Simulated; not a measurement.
# Quasiparticle gap of GaS (layers cut from the bulk crystal)

How far does one-shot GW move the PBEsol gap of GaS (layers cut from the bulk crystal)?

Program: an electronic-structure code. Level of theory: PBEsol, then G0W0 on it, plane waves, PAW. Results are calculated unless marked as measured.

### 1. Set-up

The cell holds 4 atoms: 2 S and 2 Ga. Its edges and angles: a = 3.604 Å, b = 3.604 Å, c = 36.300 Å, α = 90.0°, β = 90.0°, γ = 120.0°. It derives from GaS. Vacuum lies along c.

The start is a generated structure, not a measured one. At the settings of the band run the largest force is still 0.05 eV/Å. The Coulomb interaction is cut off across the vacuum.

The logs state that the PAW files were generated under PBE.

### 2. Relaxing the structure

The structure is relaxed first.

This step: DFT, PBEsol-D3(BJ), plane waves, PAW; PAW set soft_1.

File input.yaml:

```yaml
crystal:
  lattice:
    - [3.6036486935, 0.0, 0.0]
    - [-1.8018243468, 3.120851315, 0.0]
    - [0.0, 0.0, 36.3]
  atoms:
    - { symbol: S, position: [0.76194846, 0.23805154, 0.4370882053] }
    - { symbol: Ga, position: [0.0952818, 0.9047182, 0.4664421526] }
    - { symbol: Ga, position: [0.0952818, 0.9047182, 0.5335578474] }
    - { symbol: S, position: [0.42861513, 0.57138487, 0.5629117947] }
  periodic: [true, true, false]
kpoints:
  mp_grid: { grid: [6, 6, 1] }
hamiltonian:
  xc: pbesol
  dispersion: d3bj
  pseudopotentials: { kind: paw, paw: { folder: soft_1 }, xc_functional: pbe }
scf:
  occupations: { method: fermi_dirac, width: 0.02 }
relax:
  f_tol: 0.01
  max_steps: 100
  cell: {}
```

Launch:

```bash
$ dft run input.yaml --threads 4 --pin off --max-ram 17510MiB --backend cpu --events-out ev --progress --plain --runs-dir out
```

Numbers of over 12 decimals in the logs are rounded to 6 here.

Output:

```text
Engine: dft, aarch64-unknown-linux-gnu
Pseudopotentials: kind: paw
Pseudopotential: S, paw, valence charge 6, recommended cutoff 420 eV (normal), soft_1/S.paw
Pseudopotential: Ga, paw, valence charge 13, recommended cutoff 420 eV (normal), soft_1/Ga.paw
Functional definition: PBEsol
  exchange = pbesol_x
  correlation = pbesol_c
Crystal: 4 atoms, lattice volume = 408.246 Å³
Basis set: ecut = 420 eV, 7873 PW (Γ), exchange–correlation on 50×50×486 points (8 copies of the dense FFT grid, shifted against one another)
Bands: 23, of which v1, the nominal top of the filled ones, is band 19 counted from 1 (18 counted from 0)
Symmetry: 12 space group operations
Space group: P-3m1 (ITA 164), of the structure as read, at distance tolerance 7.4e-5 Å
k-points: 7 of 36
Non-local potential: S, projectors of the file, l = 0: 2, l = 1: 2, l = 2: 1
Non-local potential: Ga, projectors of the file, l = 0: 2, l = 1: 2, l = 2: 3, l = 3: 1
PAW form: soft (Blöchl's): semilocal exchange-correlation on the pseudo side does not see the compensation charge
PAW frozen core: S, regenerated for the run's functional, and the local potential with it (the file was generated under x = pbe(κ = 0.804, μ = 0.219515), c = pbe(β = 0.066725))
PAW frozen core: Ga, regenerated for the run's functional, and the local potential with it (the file was generated under x = pbe(κ = 0.804, μ = 0.219515), c = pbe(β = 0.066725))
PAW one-centre angular grid: S, 110 points (default); XC on 64 Gauss nodes
PAW one-centre angular grid: Ga, 590 points (default); XC on 64 Gauss nodes
Initial density: superposition of atomic densities (neutral atoms: chi_scale 0, normalization atom)
Initial wavefunctions: pseudopotential atomic-orbital guess
Functional: x = pbesol(κ = 0.804, μ = 0.123457), c = pbesol(β = 0.046)
SCF iter   1: F=—  HF=-9259.881018 eV  |F-HF|=—  |Δ(HF+E_count)|=         —  Δρ=1.94e-2  dr2=1.64e0  ethr=3.10e-3  ⟨swp⟩=14.0  Hψ=1289  notcnv=0
preconditioner: auto → Resta (q_TF=auto, 1.837 Å⁻¹)  ε∞=1.7  [insulator: Δε(μ)=2.469 eV  Ē_g=13.657 eV  σ=0.020 eV  W_gap=1.00  n_scr=20 (ndim 8)  ℏωp=11.3 eV  f_vac=0.763  D(μ)=0.00/eV (n_scr^D=0)  ε∞_Penn≈1.7  vacuum switching on, ρ_ref=1.4e-2 e/Å³]
SCF iter   2: F=—  HF=-9259.505728 eV  |F-HF|=—  |Δ(HF+E_count)|=   3.75e-1  Δρ=1.03e-2  dr2=3.59e-1  ethr=3.10e-3  ⟨swp⟩=4.9  Hψ=456  notcnv=0
SCF iter   3: F=—  HF=-9259.479574 eV  |F-HF|=—  |Δ(HF+E_count)|=   2.62e-2  Δρ=4.43e-3  dr2=1.20e-1  ethr=9.44e-4  ⟨swp⟩=4.3  Hψ=390  notcnv=0
SCF iter   4: F=—  HF=-9259.460585 eV  |F-HF|=—  |Δ(HF+E_count)|=   1.90e-2  Δρ=1.34e-3  dr2=5.15e-3  ethr=3.16e-4  ⟨swp⟩=4.0  Hψ=402  notcnv=0
SCF iter   5: F=—  HF=-9259.461294 eV  |F-HF|=—  |Δ(HF+E_count)|=   7.09e-4  Δρ=3.54e-4  dr2=3.11e-4  ethr=1.35e-5  ⟨swp⟩=2.9  Hψ=347  notcnv=0
SCF iter   6: F=—  HF=-9259.461174 eV  |F-HF|=—  |Δ(HF+E_count)|=   1.21e-4  Δρ=1.15e-4  dr2=3.79e-5  ethr=8.19e-7  ⟨swp⟩=2.9  Hψ=370  notcnv=0
SCF iter   7: F=—  HF=-9259.461254 eV  |F-HF|=—  |Δ(HF+E_count)|=   8.01e-5  Δρ=2.43e-5  dr2=3.12e-6  ethr=9.99e-8  ⟨swp⟩=3.4  Hψ=348  notcnv=0
SCF iter   8: F=—  HF=-9259.461255 eV  |F-HF|=—  |Δ(HF+E_count)|=   9.16e-7  Δρ=5.97e-6  dr2=1.28e-7  ethr=8.22e-9  ⟨swp⟩=3.1  Hψ=339  notcnv=0
SCF iter   9: F=-9259.461255 eV  HF=-9259.461255 eV  |F-HF|=2.75e-9  |Δ(HF+E_count)|=   1.49e-7  Δρ=1.07e-6  dr2=5.03e-9  ethr=2.63e-10  ⟨swp⟩=6.6  Hψ=782  notcnv=0
SCF 1 converged in 9 iterations: F = -9259.461255 eV  dr2 = 5.03e-9
  greatest PAW one-centre occupation: 0.995 electrons in one spin orbital (limit 2), on the Ga atom at site 2 (counted from 0), in its partial waves of l = 2
relax step   1: F+E_penalty+E_count = -9259.46125473 eV  Δ(F+E_penalty+E_count) = +0.000e0 eV  max|allowed force component| = 9.248e-2 eV/Å  Δτ_max = 0.0000 Å  P = -1.644 N/m  Ω = 408.246 Å³  fix = [c, alpha, beta]  reactions: c -0.000 N/m  (9 SCF iters, dr2 threshold 1.00e-7 eV, accepted)
[...]
relax step   2: F+E_penalty+E_count = -9259.47746016 eV  Δ(F+E_penalty+E_count) = -1.621e-2 eV  max|allowed force component| = 8.741e-2 eV/Å  Δτ_max = 0.0198 Å  P = -0.749 N/m  Ω = 399.673 Å³  energy of the carried Pulay correction = +3.164e-4 eV  fix = [c, alpha, beta]  reactions: c -0.000 N/m  (6 SCF iters, dr2 threshold 4.00e-7 eV, accepted)
[...]
relax step   3: F+E_penalty+E_count = -9259.47892468 eV  Δ(F+E_penalty+E_count) = -1.465e-3 eV  max|allowed force component| = 1.070e-1 eV/Å  Δτ_max = 0.0123 Å  P = +0.414 N/m  Ω = 394.828 Å³  energy of the carried Pulay correction = +4.983e-4 eV  fix = [c, alpha, beta]  reactions: c +0.000 N/m  (5 SCF iters, dr2 threshold 4.00e-7 eV, accepted)
[...]
relax step   4: F+E_penalty+E_count = -9259.48023983 eV  Δ(F+E_penalty+E_count) = -1.315e-3 eV  max|allowed force component| = 3.918e-3 eV/Å  Δτ_max = 0.0107 Å  P = -0.004 N/m  Ω = 395.743 Å³  energy of the carried Pulay correction = +4.637e-4 eV  fix = [c, alpha, beta]  reactions: c -0.000 N/m  (5 SCF iters, dr2 threshold 4.00e-7 eV, accepted)
[...]
relax step   5: F+E_penalty+E_count = -9259.47977346 eV  Δ(F+E_penalty+E_count) = +4.664e-4 eV  max|allowed force component| = 3.921e-3 eV/Å  Δτ_max = 0.0000 Å  P = -0.004 N/m  Ω = 395.743 Å³  fix = [c, alpha, beta]  reactions: c -0.000 N/m  stress off target by 3.60e-3 N/m on what of the cell is left free  SCF on the basis re-selected at this cell (its energy is not comparable with the rows above)  (8 SCF iters)
basis re-selected at this cell: Δ(F+E_penalty+E_count) = +4.664e-4 eV, ΔP = -0.000 N/m vs the last step (what re-selecting the basis moved, of the pressure what is left beyond the Pulay correction that the steps carried, after the strain that the cell walked since its last selection, with what the two solves' SCF thresholds leave and, on support functions, any second-order correction that the steps lacked; it is no measure of the basis error at this ecutwfc). The dense FFT grid was sized anew with the basis: this SCF ran on 24×24×243 points, the steps before it on 25×25×243, so part of this shift can come from that change (see relax.cell in the input reference). [rest of the remark cut]
SCF converged after 8 iterations
Free energy (F): -9259.479773 eV
Harris-Foulkes:  -9259.479773 eV  (|F-HF|=9.09e-12)
Internal energy: -9259.479773 eV  (E = F + TS)
E sigma→0 (E₀):  -9259.479773 eV
Fermi energy:    -4.924322 eV
--- Per-component energies (eV) ---
  E_band       = -610.165137
  E_kinetic    = 435.069981
  E_local      = -88557.879133  (includes V_loc(G=0)·N_el)
  E_nonlocal   = -114.525752
  E_hartree    = 44368.836387
  E_xc         = -301.515553
  E_vxc        = -276.972037  (∫ρ·V_xc dr)
  E_paw        = -5088.724986  (= ΣΔE_a)
  E_vpaw       = -833.530603  (= ΣTr[D̂ρ^β])
  E_aug_tail   = -0.000422  (compensation charges beyond the density's cutoff)
  E_ewald      = 39998.111571
  E_disp       = -0.701723  (pairwise vdW)
  E_core_change = 1.849857  (= ΣΔE_core)
  E_smearing   = -0.000000  (= −TS)
  E_closure    = -0.000000  (closes the sum)
  Σ components = -9259.479773   (vs F -9259.479773, Δ=0.00e0)
--- Forces (eV/Å), atoms counted from 1 ---
  atom   1  S     -0.00000000    -0.00000000     0.00385050
  atom   2  Ga    -0.00000000    -0.00000000    -0.00392133
  atom   3  Ga     0.00000000     0.00000000     0.00392133
  atom   4  S      0.00000000     0.00000000    -0.00385050
  max |Σ_I F_I| component: 1.16e-17 eV/Å
--- 2D stress c σ (N/m, compression-positive) ---
       -0.003601      -0.000000       0.000000
       -0.000000      -0.003601       0.000000
        0.000000       0.000000      -0.000000
  P = ½ c Tr σ = -0.0036 N/m
--- Relaxed structure (4 steps of the walk, 4 accepted, 1 SCFs on fresh bases) ---
  F+E_penalty+E_count = -9259.47977346 eV   max|allowed force component| = 3.921e-3 eV/Å   (the final SCF, on the basis selected at the relaxed cell)
  cell:  # Å, volume = 395.7431 Å³
    - [3.548036, 2.8422107237343426e-11, 0]
    - [-1.774018, 3.072690, 0]
    - [0, 0, 36.3]
  atoms:
    - { symbol: S, position: [0.761948, 0.238052, 0.436587] }
    - { symbol: Ga, position: [0.095282, 0.9047182025, 0.466667] }
    - { symbol: Ga, position: [0.095282, 0.9047182025, 0.533333] }
    - { symbol: S, position: [0.428615, 0.571385, 0.563413] }
```

Run time: 6.1 s. Hardware: 4 threads of Arm Neoverse V2, shared host; peak memory 0.66 GiB.

The steps of the relaxation:

| step | energy less that of the first step (eV) | largest force component (eV/Å) | volume (Å³) |
| --- | --- | --- | --- |
| 1 | 0.0000 | 0.0925 | 408.25 |
| 2 | -0.0162 | 0.0874 | 399.67 |
| 3 | -0.0177 | 0.1070 | 394.83 |
| 4 | -0.0190 | 0.0039 | 395.74 |
| 5* | -0.0185 | 0.0039 | 395.74 |

Relaxation steps marked * repeat the geometry before them on a plane-wave basis chosen anew for their cell, so energy and pressure can jump there.

Forces are held to the 12 operations that the run works with; a distortion that breaks them can't arise in this run.

| cell as run | before | after | change |
| --- | --- | --- | --- |
| a (Å) | 3.604 | 3.548 | -1.5 % |
| b (Å) | 3.604 | 3.548 | -1.5 % |

The atoms that moved most (Å, along periodic axes as changes of fractional coordinates times the final cell, across vacuum about the mean position):

| atom | dx | dy | dz | length |
| --- | --- | --- | --- | --- |
| S1 | 0.000 | 0.000 | -0.018 | 0.018 |
| S4 | 0.000 | 0.000 | 0.018 | 0.018 |
| Ga2 | 0.000 | 0.000 | 0.008 | 0.008 |
| Ga3 | 0.000 | 0.000 | -0.008 | 0.008 |

Final coordinates:

```xyz
4
Lattice="3.5480 0.0000 0.0000 -1.7740 3.0727 0.0000 0.0000 0.0000 36.3000" Properties=species:S:1:pos:R:3
S     2.2811    0.7315   15.8481
Ga   -1.2669    2.7799   16.9400
Ga   -1.2669    2.7799   19.3600
S     0.5071    1.7557   20.4519
```

### 3. The PBEsol band structure

Levels along a band path and on the mesh show where this functional puts the band edges.

This step: DFT, PBEsol, plane waves, PAW; PAW set soft_1.

The cell differs from the one that the last finished run ended in (c 36.300 → 32.400 Å).

File input.yaml:

```yaml
crystal:
  lattice:
    - [3.5480362344, 0.0, 0.0]
    - [-1.7740181172, 3.0726895126, 0.0]
    - [0.0, 0.0, 32.4]
  atoms:
    - { symbol: S, position: [0.7619484642, 0.2380515358, 0.4289534017] }
    - { symbol: Ga, position: [0.0952817975, 0.9047182025, 0.4626543761] }
    - { symbol: Ga, position: [0.0952817975, 0.9047182025, 0.5373456239] }
    - { symbol: S, position: [0.4286151308, 0.5713848692, 0.5710465983] }
  periodic: [true, true, false]
kpoints:
  mp_grid: { grid: [6, 6, 1] }
  band_path:
    path:
      - [0, 0, 0]
      - [0.5, 0, 0]
      - [0.3333333333333, 0.3333333333333, 0]
      - [0, 0, 0]
    npoints: 10
hamiltonian:
  xc: pbesol
  pseudopotentials: { kind: paw, paw: { folder: soft_1 }, xc_functional: pbe }
scf:
  occupations: { method: fermi_dirac, width: 0.02 }
  n_extra_bands: 5
output:
  eigenvalues: true
  forces: true
  stress: true
  write_density: true
  write_potential: true
  elf: true
  volumetric_format: npy
```

Output:

```text
[...]
Crystal: 4 atoms, lattice volume = 353.225 Å³
Basis set: ecut = 420 eV, 6811 PW (Γ), exchange–correlation on 48×48×450 points (8 copies of the dense FFT grid, shifted against one another)
Bands: 24, of which v1, the nominal top of the filled ones, is band 19 counted from 1 (18 counted from 0)
Symmetry: 12 space group operations
[...]
k-points: 7 of 36
[...]
SCF iter   1: F=—  HF=-9259.193066 eV  |F-HF|=—  |Δ(HF+E_count)|=         —  Δρ=2.08e-2  dr2=1.61e0  ethr=3.10e-3  ⟨swp⟩=14.7  Hψ=1321  notcnv=0
[...]
SCF iter   8: F=-9258.778051 eV  HF=-9258.778051 eV  |F-HF|=1.10e-7  |Δ(HF+E_count)|=   1.25e-6  Δρ=5.57e-6  dr2=8.18e-8  ethr=2.63e-10  ⟨swp⟩=24.1  Hψ=2121  notcnv=0
SCF 1 converged in 8 iterations: F = -9258.778051 eV  dr2 = 8.18e-8
[...]
NSCF: frozen V_eff on 31 k-points
SCF converged after 8 iterations
Free energy (F): -9258.778051 eV
[...]
Internal energy: -9258.778051 eV  (E = F + TS)
E sigma→0 (E₀):  -9258.778051 eV
Fermi energy:    -4.924672 eV
[...]
--- Forces (eV/Å), atoms counted from 1 ---
  atom   1  S     -0.00000000     0.00000000    -0.05137733
  atom   2  Ga     0.00000000     0.00000000    -0.03255251
  atom   3  Ga     0.00000000    -0.00000000     0.03255251
  atom   4  S     -0.00000000    -0.00000000     0.05137733
  max |Σ_I F_I| component: 1.39e-17 eV/Å
--- 2D stress c σ (N/m, compression-positive) ---
        1.046840      -0.000000       0.000000
        0.000000       1.046840       0.000000
        0.000000       0.000000       0.000000
  P = ½ c Tr σ = 1.0468 N/m
--- Band table (eV; the first three rows and the last of 7) ---
  k-point 0: bands = [... 15 lower, -7.0132, -6.9398, -6.9398, -6.3805, -3.5583, -2.4546, -0.8060, -0.8060, ... 1 higher]
  k-point 1: bands = [... 15 lower, -8.3695, -7.4444, -7.3046, -6.2706, -2.7132, -1.9364, -1.4147 (-1.4147°), -0.3750, ... 1 higher]
  k-point 2: bands = [... 15 lower, -8.5953, -8.1204, -7.9123, -6.6442, -3.4554, -2.8088, -2.2142, -0.1756, ... 1 higher]
  k-point 6: bands = [... 15 lower, -10.3730, -8.1903, -8.1903, -7.6744, -2.8480, -2.8480, -2.2465, 1.2265, ... 1 higher]
  ° read free of the cell's end (the report's vacuum.weakly_bound_levels)
```

Elapsed: 3.1 s, on 4 threads; peak memory 0.62 GiB.

This step gave:

| Quantity | Value |
| --- | --- |
| filled bands | 19 |
| gap | 2.672 eV |
| valence top at | k = (0.100, 0.100, 0.000) |
| conduction bottom at | M |
| least direct gap | 2.822 eV |
| cell height | 32.4 Å |
| thickness between outer atoms | 4.604 Å |
| ionisation potential (top face) | 6.263 eV |
| electron affinity (top face) | 3.591 eV |

Over mesh and path the gap is 2.672 eV, from k = (0.100, 0.100, 0.000) to k = (0.500, 0.000, 0.000). The least direct gap found is 2.822 eV, at k = Γ. On the 6×6×1 mesh alone the same run gives 2.679 eV, so that mesh misses an edge of PBEsol: 2.679 − 2.672 = +0.007 eV.

The electronic bands at the labelled points (eV, zero at the top of the highest nominally filled band):

| point | band 16 | band 17 | band 18 | band 19 | band 20 | band 21 | band 22 | band 23 |
| --- | --- | --- | --- | --- | --- | --- | --- | --- |
| Γ | -0.75 | -0.68 | -0.68 | -0.12 | 2.70 | 3.81 | 5.46 | 5.46 |
| halfway | -2.45 | -1.54 | -1.36 | -0.09 | 3.18 | 3.97 | 4.55 | 6.08 |
| M | -2.57 | -2.14 | -1.91 | -0.94 | 2.67 | 2.86 | 3.49 | 6.00 |
| halfway | -3.26 | -2.33 | -2.14 | -1.01 | 2.97 | 3.78 | 4.28 | 5.44 |
| K | -4.11 | -1.93 | -1.93 | -1.41 | 3.42 | 3.42 | 4.02 | 7.49 |
| halfway | -2.34 | -2.15 | -2.11 | -0.12 | 3.80 | 4.14 | 4.90 | 5.97 |
| Γ | -0.75 | -0.68 | -0.68 | -0.12 | 2.70 | 3.81 | 5.46 | 5.46 |

ELF in the ca plane at fractional y = 0.905, with atoms of Ga within 0.2 Å of it. It is the smooth field of the valence electrons, not physical close to the nuclei.

Ten even steps from '0' (0.00) to '9' (0.74), each cell a mean:
```
00000000000000000012333224785322333100000000
00000000000000001356775334564334677532000000
00000000000000013689998532111247999874200000
00000000000000014799998631000247999985210000
00000000000000013579998532222246899864200000
00000000000000001245664334675334576431000000
00000000000000000012332123785212332100000000
00000000000000000001221002684000221000000000
00000000000000000001221002684100221000000000
```
Columns run along c (16.0 Å, from fractional 0.20 to 0.69 of the cell), rows up along a (3.5 Å). Atoms in or near the plane, at fractional coordinates: Ga at (0.46, 0.10), Ga at (0.54, 0.10).

Electrostatic potential energy in the ca plane at fractional y = 0.905, with atoms of Ga within 0.2 Å of it. With pseudopotentials it is smooth inside the atoms' cores, unlike the true potential.

Ten even steps from '0' (-15 eV) to '9' (9 eV), each cell a mean:
```
66666666666666666655410430230142034556666666
66666666666666666554432112443111234556666666
66666666666666666554323444554443333456666666
66666666666666666553223445555544323456666666
66666666666666666554333344554433333456666666
66666666666666666555431002443100234556666666
66666666666666666655411650130364034556666666
66666666666666666655307995011999214556666666
66666666666666666655306994021899114556666666
```
Columns run along c (16.0 Å, from fractional 0.20 to 0.69 of the cell; values clipped at the 3rd and 97th percentile), rows up along a (3.5 Å). Atoms in or near the plane, at fractional coordinates: Ga at (0.46, 0.10), Ga at (0.54, 0.10).

(Continued in part 2 of 2.)

[Paths, hosts, dates, memory and timing lines, banners, echoed tables and standing remarks are left out of the program output.]

[Logs are printed without paths, hosts, clocks, repeated set-up lines and the standing remarks that a program may print on its own settings, such as how far it seeks lower states.]

[Runs of the session that timed out or met a known fault of the program may be left out.]

[Cells called generated may have been cut or substituted from an entry of the Crystallography Open Database or the Materials Project.]

[Hosts, paths, dates, database ids (printed as entryN), source tags and the programs' standing remarks are cut or masked in the printed files.]
